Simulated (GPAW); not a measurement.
# Dielectric function and optical constants of BeSe

Wanted: where BeSe starts to absorb, how strongly, and its refractive index. The cell comes from an older database entry, whose edges can differ from later determinations, mostly by under a per cent.

Main program and level: GPAW 26.7.0; DFT, PBE, plane-wave PAW (GPAW data sets), scalar-relativistic, RPA, optical limit.

The database entry behind the starting cell differs from later determinations by our own check (about 1.3 % short), so it need not match the best structure at ambient conditions.

## (1) Starting point

The structure is cubic, space group F-43m (No. 216). The conventional cell has a = 5.070 Å, b = 5.070 Å, c = 5.070 Å, α = 90.00°, β = 90.00°, γ = 90.00°. Se has 4 Be at 2.20 Å nearest. Be has 4 Se at 2.20 Å nearest. Farther neighbours and most contacts between anions are not listed.

## (2) Ground state

First the ground state: is it a metal or has it a gap?

This step: DFT, PBE, plane-wave PAW (GPAW data sets), scalar-relativistic, ground state (GPAW 26.7.0).

File gs.py:

```python
from ase import Atoms
from ase.dft.bandgap import bandgap
from gpaw import GPAW, PW, FermiDirac

atoms = Atoms(['Se', 'Be'],
              cell=[[0.000000000000, 2.535000000000, 2.535000000000],
                    [2.535000000000, 0.000000000000, 2.535000000000],
                    [2.535000000000, 2.535000000000, 0.000000000000]],
              scaled_positions=[[0.750000000000, 0.750000000000, 0.750000000000],
                                [0.000000000000, 0.000000000000, 0.000000000000]],
              pbc=[True, True, True])
atoms.calc = GPAW(mode=PW(500), xc='PBE', kpts={'size': (8, 8, 8), 'gamma': True},
                  occupations=FermiDirac(0.05), maxiter=150, txt='gs.txt')
print('energy (eV)', atoms.get_potential_energy())
print('Fermi level (eV)', atoms.calc.get_fermi_level())
print('valence electrons', atoms.calc.get_number_of_electrons())
print('gap (eV)', bandgap(atoms.calc, output=None)[0])
print('direct gap (eV)', bandgap(atoms.calc, direct=True, output=None)[0])
atoms.calc.write('gs.gpw')
```

Launch:

```bash
> OMP_NUM_THREADS=1 python gs.py
```

Numbers of over 12 decimals in the logs are rounded to 6 here.

The log of the run:

```text
__  _  _
 | _ |_)|_||  |
 |__||  | ||/\| - 26.7.0

Versions:
  Python: 3.12.14
  ASE:    3.29.0
  Numpy:  2.5.5
  Scipy:  1.18.1
  Libxc:  7.0.0

Input parameters:
  mode=PW(ecut=500.0),
  kpts=MonkhorstPack(size=(8, 8, 8), gamma=True),
  maxiter=150,
  occupations=Occupations(name='fermi-dirac', width=0.05, fixmagmom=False),
  xc=XC(name='PBE')

Diagonalizing LCAO Hamiltonian
Converting LCAO to pw mode

                   Se

       Be

Atoms  # Å, Bohr magnetons
|   | symbol |        x |        y |        z |    initial magnetic moments |
| 0 |     Se | 3.802500 | 3.802500 | 3.802500 | ( 0.0000,  0.0000,  0.0000) |
| 1 |     Be | 0.000000 | 0.000000 | 0.000000 | ( 0.0000,  0.0000,  0.0000) |

Unit cell  # Å
| periodic |        x |        y |        z |  lengths |    angles |
|      yes | 0.000000 | 2.535000 | 2.535000 | 3.585031 | 60.000000 |
|      yes | 2.535000 | 0.000000 | 2.535000 | 3.585031 | 60.000000 |
|      yes | 2.535000 | 2.535000 | 0.000000 | 3.585031 | 60.000000 |

Number of symmetries: 24
Symmetry operations  # r_c * U_cc + t_c -> r_c
|    | kind |            matrix            |
|  0 |  E   |  1, 0, 0,  0, 1, 0,  0, 0, 1 |
|  1 |  σ   |  1, 0, 0,  0, 0, 1,  0, 1, 0 |
|  2 |  σ   |  1, 0,-1,  0, 1,-1,  0, 0,-1 |
|  3 |  C3  |  1, 0,-1,  0, 0,-1,  0, 1,-1 |
|  4 |  C3  |  1,-1, 0,  0,-1, 1,  0,-1, 0 |
|  5 |  σ   |  1,-1, 0,  0,-1, 0,  0,-1, 1 |
|  6 |  σ   |  0, 1, 0,  1, 0, 0,  0, 0, 1 |
|  7 |  C3  |  0, 1, 0,  0, 0, 1,  1, 0, 0 |
|  8 |  C2  |  0, 1,-1,  1, 0,-1,  0, 0,-1 |
|  9 |  S4  |  0, 1,-1,  0, 0,-1,  1, 0,-1 |
| 10 |  C3  |  0, 0, 1,  1, 0, 0,  0, 1, 0 |
| 11 |  σ   |  0, 0, 1,  0, 1, 0,  1, 0, 0 |
| 12 |  S4  |  0, 0,-1,  1, 0,-1,  0, 1,-1 |
| 13 |  C3  |  0, 0,-1,  0, 1,-1,  1, 0,-1 |
| 14 |  S4  |  0,-1, 1,  1,-1, 0,  0,-1, 0 |
| 15 |  C2  |  0,-1, 1,  0,-1, 0,  1,-1, 0 |
| 16 |  C3  |  0,-1, 0,  1,-1, 0,  0,-1, 1 |
| 17 |  S4  |  0,-1, 0,  0,-1, 1,  1,-1, 0 |
| 18 |  S4  | -1, 1, 0, -1, 0, 1, -1, 0, 0 |
| 19 |  C3  | -1, 1, 0, -1, 0, 0, -1, 0, 1 |
| 20 |  C3  | -1, 0, 1, -1, 1, 0, -1, 0, 0 |
| 21 |  S4  | -1, 0, 1, -1, 0, 0, -1, 1, 0 |
| 22 |  σ   | -1, 0, 0, -1, 1, 0, -1, 0, 1 |
| 23 |  C2  | -1, 0, 0, -1, 0, 1, -1, 1, 0 |

BZ-sampling:
  Number of BZ points: 512
  Number of IBZ points: 29

  Monkhorst-Pack size: [8, 8, 8]
  Monkhorst-Pack shift: [0.0625, 0.0625, 0.0625]

K-points  # in reciprocal-cell coordinates
|     |                                coordinates |     weight |
|   0 | (  0.00000000,   0.00000000,   0.00000000) | 0.00195312 |
|   1 | (  0.12500000,   0.12500000,   0.00000000) | 0.01171875 |
|   2 | (  0.12500000,   0.12500000,   0.12500000) | 0.01562500 |
|   3 | (  0.25000000,   0.12500000,   0.12500000) | 0.02343750 |
|   4 | (  0.25000000,   0.25000000,   0.00000000) | 0.01171875 |
|   5 | (  0.25000000,   0.25000000,   0.12500000) | 0.04687500 |
|   6 | (  0.25000000,   0.25000000,   0.25000000) | 0.01562500 |
|   7 | (  0.37500000,   0.25000000,  -0.37500000) | 0.04687500 |
|   8 | (  0.37500000,   0.25000000,   0.12500000) | 0.04687500 |
|   9 | (  0.37500000,   0.25000000,   0.25000000) | 0.04687500 |
| ... |                                            |            |
|  28 | (  0.50000000,   0.50000000,   0.50000000) | 0.00781250 |

Plane wave coefficients: 869
Cutoff: 500.0 eV

Spin-components: 1 (collinear spins)
Bands:           8
Projectors:      8
Spin-degeneracy: 2
Datatype:        complex128

Parallelization:
  kpt:    1
  domain: 1
  band:   1

Density:
  Valence electrons: 8.0
  Components: 1
  Grid points: [20 20 20]
  Charge: 0.0  # |e|

Potential:
  Grid points: [20 20 20]

species:
  Se:
    name:    Selenium
    id:
    Z:       34.0
    valence: 6
    core:    28
    charge:  0.0  # [|e|]
    compensation charges:
      type: gauss
      rc: 0.27  # [Å]
      lmax: 2
    cutoffs:
      filter: 1.77  # [Å]
      core: 2.67  # [Å]
    projectors
    | kind |    occ | energy [eV] | rcut [Å] |
    |   4s |  2.000 |     -17.277 |    0.847 |
    |   4p |  4.000 |      -6.512 |    1.005 |
    |    s |        |       9.935 |    0.847 |
    |    p |        |      20.699 |    1.005 |
    |    d |        |       0.000 |    0.847 |

    Using partial waves for Se as LCAO basis

  Be:
    name:    Beryllium
    id:
    Z:       4.0
    valence: 2
    core:    2
    charge:  0.0  # [|e|]
    compensation charges:
      type: gauss
      rc: 0.25  # [Å]
      lmax: 2
    cutoffs:
      filter: 1.42  # [Å]
      core: 1.77  # [Å]
    projectors
    | kind |    occ | energy [eV] | rcut [Å] |
    |   2s |  2.000 |      -5.610 |    0.794 |
    |   2p |  0.000 |      -2.018 |    0.794 |
    |    s |        |      21.602 |    0.794 |

    Using partial waves for Be as LCAO basis

Reference energy: -66501.717104  # eV

eigensolver:
  PPCG
  Converge bands: occupied
  niter=2

density mixing:
  MSR1-Mixer
  Pratt-step length: 0.05
  Maximum mixing coefficient: 0.75
  Old densities: 10
  SVD Regularization: 0.005
  Good broyden scale: 1.0
  Trust region scale: 1.0
  Backstep threshold: 4.0
  History deletion threshold: 6.0
  Fourier metric: weight=20.0, sigma=0.015

occupation numbers:
  Fermi-Dirac:
    width: 0.0500  # eV

poisson solver:
  ecut: 4000.0  # eV

xc functional:
  name: PBE with 2 nearest neighbor stencil

convergence criteria:
- Maximum [total energy] change in last 3 cyles: 0.0005 eV / valence electron
- Maximum integral of absolute [dens]ity change: 0.0001 electrons / valence electron
- Maximum integral of absolute [eigenst]ate change: 4e-08 eV^2 / valence electron
maximum number of iterations: 150

SCF iterations
|iter     |      energy | eigst |  dens |
|iter:   1||   -8.850536 | -0.27 |       |
|iter:   2||   -8.837686 | -2.47 | -0.96 |
|iter:   3||   -8.743775 | -2.12 | -0.98 |
|iter:   4||   -8.744864 | -3.00 | -1.57 |
|iter:   5||   -8.745142c| -4.42 | -2.17 |
|iter:   6||   -8.745145c| -5.98 | -3.52 |
|iter:   7||   -8.745145c| -7.16 | -3.96 |
|iter:   8||   -8.745145c| -8.20c| -4.36c|

Converged in 8 steps
SCF loop duration: 2.293 s (0.287 s/step)
Energy contributions relative to reference atoms: (reference = -66501.717104)

Energy contributions:
  Kinetic:          17.449434
  Coulomb:         -15.451350
  Zero:             -0.079843
  External:          0.000000
  Xc:              -10.663386
  Entropy:          -0.000000
  Spinorbit:         0.000000
  ----------------------------
  Free energy:      -8.745145
  Extrapolated:     -8.745145

dipole moment: (-1.237951, -1.237951, -1.237951)  # |e|*Ang

Fermi level: 6.703
Eigenvalues  # (at kpt = [0.000, 0.000, 0.000])
| band index |      eig [eV] | occ [0-2] |
|          0 |        -8.692 |     2.000 |
|          1 |         5.399 |     2.000 |
|          2 |         5.399 |     2.000 |
|          3 |         5.399 |     2.000 |
|          4 |        10.099 |     0.000 |
|          5 |        10.407 |     0.000 |
|          6 |        10.407 |     0.000 |
|          7 |        10.407 |     0.000 |

Gap: 2.527 eV
Transition (v -> c):
  (s=0, k=0, n=3, [0.00, 0.00, 0.00]) -> (s=0, k=24, n=4, [0.50, 0.50, 0.00])
Direct/indirect transitions are different
Direct gap: 4.700 eV
Transition at: (s=0, k=0, n=3, [0.00, 0.00, 0.00])

--- standard output ---
energy (eV) -8.745145
Fermi level (eV) 6.703141
valence electrons 8.0
gap (eV) 2.527012
direct gap (eV) 4.700189
```

Run time: 3.4 s. Hardware: 1 thread of Arm Neoverse V2, shared host; peak memory 0.13 GiB.

Numbers from this step:

- energy: -8.745 eV
- Fermi energy: 6.703 eV
- gap on the k-mesh: 2.527 eV
- direct gap on the mesh: 4.700 eV
- electrons: 8

There is a gap, 2.53 eV on this mesh (points off the mesh can give less), so no carriers' term is needed.

## (3) Bands for the response

At the fixed density, many empty bands are solved on the mesh of the response, since the spectrum sums over them.

This step: DFT, PBE, plane-wave PAW (GPAW data sets), scalar-relativistic, bands at fixed density (GPAW 26.7.0).

File nscf.py:

```python
from ase.dft.bandgap import bandgap
from gpaw import GPAW, FermiDirac

calc = GPAW('gs.gpw').fixed_density(kpts={'size': (12, 12, 12), 'gamma': True}, nbands=28, convergence={'bands': 22},
                                    occupations=FermiDirac(0.001), txt='nscf.txt')
print('gap (eV)', bandgap(calc, output=None)[0])
print('direct gap (eV)', bandgap(calc, direct=True, output=None)[0])
print('top band over the Fermi level (eV)', min(calc.get_eigenvalues(kpt=k)[21] for k in range(len(calc.get_ibz_k_points()))) - calc.get_fermi_level())
calc.write('full.gpw', mode='all')
```

Launch:

```bash
> OMP_NUM_THREADS=1 python nscf.py
```

The log of the run:

```text
Diagonalizing LCAO Hamiltonian
Converting LCAO to pw mode
convergence criteria:
- Maximum integral of absolute [eigenst]ate change: 4e-08 eV^2 / valence electron
maximum number of iterations: 150

SCF iterations
|iter     |      energy | eigst |  dens |
|iter:   1||             | +3.32 |       |
|iter:   2||             | +1.66 |       |
|iter:   3||             | -0.53 |       |
|iter:   4||             | -2.04 |       |
|iter:   5||             | -3.70 |       |
|iter:   6||             | -4.96 |       |
|iter:   7||             | -6.49 |       |
|iter:   8||             | -7.40c|       |
SCF steps: 8
  __  _  _
 | _ |_)|_||  |
 |__||  | ||/\| - 26.7.0

Versions:
  Python: 3.12.14
  ASE:    3.29.0
  Numpy:  2.5.5
  Scipy:  1.18.1
  Libxc:  7.0.0

Input parameters:
  mode=PW(ecut=500.0),
  convergence={'bands': 22},
  gpts=array([20, 20, 20]),
  kpts=MonkhorstPack(size=(12, 12, 12), gamma=True),
  maxiter=150,
  nbands=28,
  occupations=Occupations(name='fermi-dirac', width=0.001, fixmagmom=False),
  parallel={},
  xc=XC(name='PBE')

--- standard output ---
gap (eV) 2.527012
direct gap (eV) 4.700189
top band over the Fermi level (eV) 27.259848
```

Wall time 19 s (1 thread); peak memory 0.17 GiB.

## (4) Dielectric function, RPA

Transitions between filled and empty bands, summed over the zone, give the optical response, so mesh, band count and broadening shape it.

The induced potential is part of this response.

This step: DFT, PBE, plane-wave PAW (GPAW data sets), scalar-relativistic, RPA, optical limit (GPAW 26.7.0).

File df.py:

```python
from gpaw.response.df import DielectricFunction

df = DielectricFunction('full.gpw', frequencies={'type': 'nonlinear', 'domega0': 0.03, 'omega2': 8},
                        ecut=50,
                        eta=0.15,
                        nbands=22,
                        txt='df.txt')
for direction in ['x', 'z']:
    df.get_dielectric_function(xc='RPA', direction=direction, filename=f'df_{direction}.csv')
```

Launch:

```bash
> OMP_NUM_THREADS=1 python df.py
```

The log of the run:

```text
Using integrator: PointIntegrator
NonLinearFrequencyDescriptor(from 0.000 to 49.084 eV, 463 points)
Nonperiodic BCs:  [False False False]
Using integrator: PointIntegrator
NonLinearFrequencyDescriptor(from 0.000 to 49.084 eV, 463 points)
Nonperiodic BCs:  [False False False]

Calculating chi0 body with:
    Ground state adapter containing:
    Number of spins: 1
    Number of kpoints: 1728
    Number of irreducible kpoints: 72
    Number of completely occupied states: 4
    Number of partially occupied states: 4

    Linear response parametrization:
    q_c: [0.0, 0.0, 0.0]
    Number of frequency points: 463
    Planewave cutoff: 50.0
    Number of bands: 22
    Number of planewaves: 27
    Broadening (eta): 0.15

Integrating chi0 body.

Symmetries of q_c:
    Direct symmetries (Uq -> q): 24
    Indirect symmetries (TUq -> q): 24
In total 48 allowed symmetries.

72 groups of equivalent kpoints. 95.833333% reduction.

Integral kind: spectral function

Calculating chi0 optical extensions with:
    Ground state adapter containing:
    Number of spins: 1
    Number of kpoints: 1728
    Number of irreducible kpoints: 72
    Number of completely occupied states: 4
    Number of partially occupied states: 4

    Linear response parametrization:
    Number of frequency points: 463
    Planewave cutoff: 50.0
    Number of bands: 22
    Number of planewaves: 27
    Broadening (eta): 0.15
Integrating chi0 head and wings.

Symmetries of q_c:
    Direct symmetries (Uq -> q): 24
    Indirect symmetries (TUq -> q): 24
In total 48 allowed symmetries.

72 groups of equivalent kpoints. 95.833333% reduction.

Integral kind: spectral function wings
```

Wall time 3.2 s (1 thread); peak memory 0.18 GiB.

This step gave:

```
electronic dielectric constant ε∞, mean over x, y and z (by symmetry where fewer were run) : 5.664
main peak of Im epsilon, first axis                                                        : 6.296 eV
```

Values under the direct gap are tails of Lorentzian lines. The Im ε, E ∥ x or z by photon energy; read off at these points:

```tsv
photon energy (eV)	Im ε, E ∥ x or z
0.00	0
0.50	0.0150
1.00	0.0311
1.50	0.0498
2.00	0.0731
2.50	0.105
3.00	0.151
3.50	0.227
4.00	0.378
4.50	0.860
5.00	3.58
5.50	7.89
6.00	13.8
6.28	16.6
6.50	13.4
7.00	12.9
7.50	8.22
8.00	6.44
8.50	5.09
9.00	5.29
9.50	4.53
10.00	2.33
10.50	1.66
11.00	2.59
11.50	2.20
12.00	1.69
12.50	1.30
13.00	1.51
13.50	1.17
```

The Re ε, E ∥ x or z by photon energy:

photon energy (eV), Re ε, E ∥ x or z and a bar from the least value:
```
      0.0        5.7 #################
      0.5        5.7 #################
      1.0        5.8 #################
      1.5        5.9 #################
      2.0        6.1 ##################
      2.5        6.4 ##################
      3.0        6.8 ###################
      3.5        7.4 ####################
      4.0        8.4 ######################
      4.5       10.2 #########################
      5.0       12.4 ##############################
      5.5       12.6 ##############################
      6.0       10.9 ###########################
      6.5        1.2 #########
      7.0        0.7 ########
      7.5       -2.9 #
      8.0       -3.5 
      8.5       -1.9 ###
      9.0       -1.9 ###
      9.5       -3.2 #
     10.0       -2.8 #
     10.5       -1.5 ####
     11.0       -1.1 #####
     11.5       -1.1 ####
     12.0       -1.6 ####
     12.5       -0.9 #####
     13.0       -0.9 #####
     13.5       -1.0 #####
```

The reflectivity at normal incidence, E ∥ x or z has structure finer than the step of the table below, so its rows give means over 0.5 eV, whole bins alone (the curve runs from 0 to 14.0 eV). Peaks (eV: height): 6.39: 47.4, 7.32: 51.7, 9.89: 57.7, 12.02: 46.5.

The reflectivity at normal incidence, E ∥ x or z by photon energy; means over each step:

```tsv
photon energy (eV)	reflectivity at normal incidence, E ∥ x or z (%)
0.5	16.7
1.0	17.0
1.5	17.4
2.0	18.0
2.5	18.8
3.0	19.9
3.5	21.5
4.0	23.8
4.5	27.5
5.0	32.3
5.5	36.5
6.0	42.1
6.5	44.9
7.0	45.8
7.5	48.7
8.0	48.6
8.5	41.1
9.0	41.9
9.5	50.6
10.0	56.0
10.5	44.5
11.0	34.8
11.5	38.4
12.0	45.2
12.5	39.7
13.0	36.7
13.5	40.5
```

Values under the direct gap are tails of Lorentzian lines. The Im ε, E ∥ x or z by photon energy; read off at these points:

```tsv
photon energy (eV)	without local fields	with local fields
0.00	0	0
0.50	0.0184	0.0150
1.00	0.0383	0.0311
1.50	0.0614	0.0498
2.00	0.0904	0.0731
2.50	0.130	0.105
3.00	0.188	0.151
3.50	0.284	0.227
4.00	0.476	0.378
4.50	1.07	0.860
5.00	4.54	3.58
5.50	10.5	7.89
6.00	18.6	13.8
6.23	20.8	16.3
6.28	20.7	16.6
6.50	15.9	13.4
7.00	15.9	12.9
7.50	9.18	8.22
8.00	6.71	6.44
8.50	5.79	5.09
9.00	5.44	5.29
9.50	3.95	4.53
10.00	2.05	2.33
10.50	1.75	1.66
11.00	2.62	2.59
11.50	2.17	2.20
12.00	1.42	1.69
12.50	1.29	1.30
13.00	1.37	1.51
13.50	1.000	1.17
```

The refractive index n and extinction k by photon energy:

```tsv
photon energy (eV)	n	k
0.0	2.38	0
0.5	2.39	0.00314
1.0	2.40	0.00647
1.5	2.43	0.0102
2.0	2.47	0.0148
2.5	2.53	0.0207
3.0	2.61	0.0289
3.5	2.73	0.0416
4.0	2.90	0.0653
4.5	3.19	0.135
5.0	3.55	0.503
5.5	3.71	1.06
6.0	3.77	1.82
6.5	2.71	2.47
7.0	2.61	2.48
7.5	1.70	2.41
8.0	1.38	2.33
8.5	1.33	1.91
9.0	1.36	1.94
9.5	1.08	2.10
10.0	0.648	1.80
10.5	0.606	1.37
11.0	0.929	1.39
11.5	0.818	1.34
12.0	0.605	1.39
12.5	0.580	1.12
13.0	0.652	1.16
13.5	0.529	1.11
```

From ε follow the optical constants at some laser and lamp lines:

```tsv
wavelength (nm)	n	k	R (%)	1/α
1064	2.41	0.008	17.1	11 µm
633	2.47	0.014	17.9	3.5 µm
450	2.57	0.024	19.3	1.5 µm
405	2.62	0.030	20.1	1.1 µm
365	2.70	0.038	21.1	755 nm
248	3.55	0.503	32.3	39 nm
193	2.90	2.576	46.9	6.0 nm
```

Below the direct gap, k and the depth come from the tails of the Lorentzian lines, not from transitions.

Rows near the edge hang on the gap, which this functional as a rule makes too small, and phonon-assisted absorption is left out.

## (5) Outcome

| Property | Result |
| --- | --- |
| electronic dielectric constant ε∞, mean over x, y and z (by symmetry where fewer were run) (RPA) | 5.66 |
| main peak of Im epsilon, first axis | 6.30 eV |

At this level (PBE, RPA) BeSe has ε∞ = 5.66 and n = 2.39 at 1550 nm, and Im ε peaks at 6.3 eV. On the mesh the gap is 2.53 eV and the least direct gap 4.70 eV, so on this mesh the band edges lie at different points. Local fields change the static value along x from 6.44 to 5.66 (-12 %). Distinct maxima of Im ε, read by a parabola through the highest points, lie at 6.30 eV (17), 7.06 eV (13) and 11.02 eV (2.6). Excitons and phonon-assisted transitions are missing; PBE gaps are as a rule too small, which pulls the onset down and ε∞ up. The sum runs over mesh points, so small or evenly spaced maxima can still be ripples of the mesh.

[Machine, clock and banner lines and Python warnings are left out of the logs.]

[Logs are printed without paths, hosts, clocks, repeated set-up lines and the standing remarks that a program may print on its own settings, such as how far it seeks lower states.]

[Hosts, paths, dates, database ids (printed as entryN), source tags and the programs' standing remarks are cut or masked in the printed files.]
